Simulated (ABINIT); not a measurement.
Te2W (P6_3/mmc), treated twice.

```xyz
6
Lattice="3.5615 0.0000 0.0000 -1.7808 3.0844 0.0000 0.0000 0.0000 14.8472" Properties=species:S:1:pos:R:3 pbc="T T T"
Te    0.0000    2.0563   12.9292
Te    1.7808    1.0281    1.9180
Te    1.7808    1.0281    5.5056
Te    0.0000    2.0563    9.3417
W     0.0000    2.0563    3.7118
W     1.7808    1.0281   11.1354
```

The cell and positions are those that the Materials Project relaxed with its own functionals (PBE, PBE+U or r2SCAN), kept fixed. Spin-orbit coupling is left out unless a run names it.

The first (ABINIT, G0W0 on PBEsol, norm-conserving files, 3×3×1 mesh, 260 bands, screening to 130.6 eV, Godby-Needs plasmon pole) moved the gap on the mesh from 0.94 eV to 1.42 eV.

Question: What gap does the second give (ABINIT, evGW on PBEsol, norm-conserving files, 3×3×1 mesh, 260 bands, screening to 130.6 eV, Godby-Needs plasmon pole, carried to self-consistency)?

1.54 eV, that is +0.11 eV from the first. Updating W too weakens the screening and widens the gap further.

The 3×3×1 mesh is coarse for this cell, which bears on the long-range parts of exchange and screening.

In the updated screening the q = 0 part is built from Kohn-Sham bands under a rigid shift, the other q from the quasiparticle levels.

Measured cost of this study's runs, whether or not they are used above (ABINIT, PBEsol, Te2W, 6 atoms, cutoff 58 Ha), on shared hosts:

| run | k-mesh | bands | screening cutoff | frequencies | hardware | runs | wall time |
| --- | --- | --- | --- | --- | --- | --- | --- |
| SCF | 6×6×1 | – | – | – | 7 MPI ranks of Arm Neoverse V1 | 1 | 1.9 min |
| states at fixed density | 3×3×1 | 286 | – | – | 3 MPI ranks × 2 threads of Arm Neoverse V1 | 1 | 4.6 min |
| screening | 3×3×1 | 260 | 4.8 Ha | plasmon pole | 8 MPI ranks of Arm Neoverse V1 | 1 | 2.9 min |
| G0W0 self-energy | 3×3×1 | 260 | 4.8 Ha | plasmon pole | 8 MPI ranks of Arm Neoverse V1 | 1 | 24 s |
| screening, one cycle | 3×3×1 | 260 | 4.8 Ha | plasmon pole | 8 MPI ranks of Arm Neoverse V1 | 4 | 47 s to 2.3 min each |
| evGW self-energy, one cycle | 3×3×1 | 260 | 4.8 Ha | plasmon pole | 8 MPI ranks of Arm Neoverse V1 | 2 | 2.5 min each |

Each time is that of one step. Some steps read the files of earlier runs, which need not all be listed here.

[Paths, hosts, dates, memory and timing lines, banners, echoed tables and standing remarks are left out of the program output.]

[Logs are printed without paths, hosts, clocks, repeated set-up lines and the standing remarks that a program may print on its own settings, such as how far it seeks lower states.]

[Runs of the session that timed out or met a known fault of the program may be left out.]

[Hosts, paths, dates, database ids (printed as entryN), source tags and the programs' standing remarks are cut or masked in the printed files.]

[G0W0 gaps are taken among the corrected bands and points alone; a level outside them can change the order at an edge.]

[Where the unnamed code stands beside ABINIT at settings called matched, ABINIT's density can come from a denser mesh and the files from another edition; pairs whose starting gaps differed by over 0.03 eV were left out, so agreement reads better than it is.]
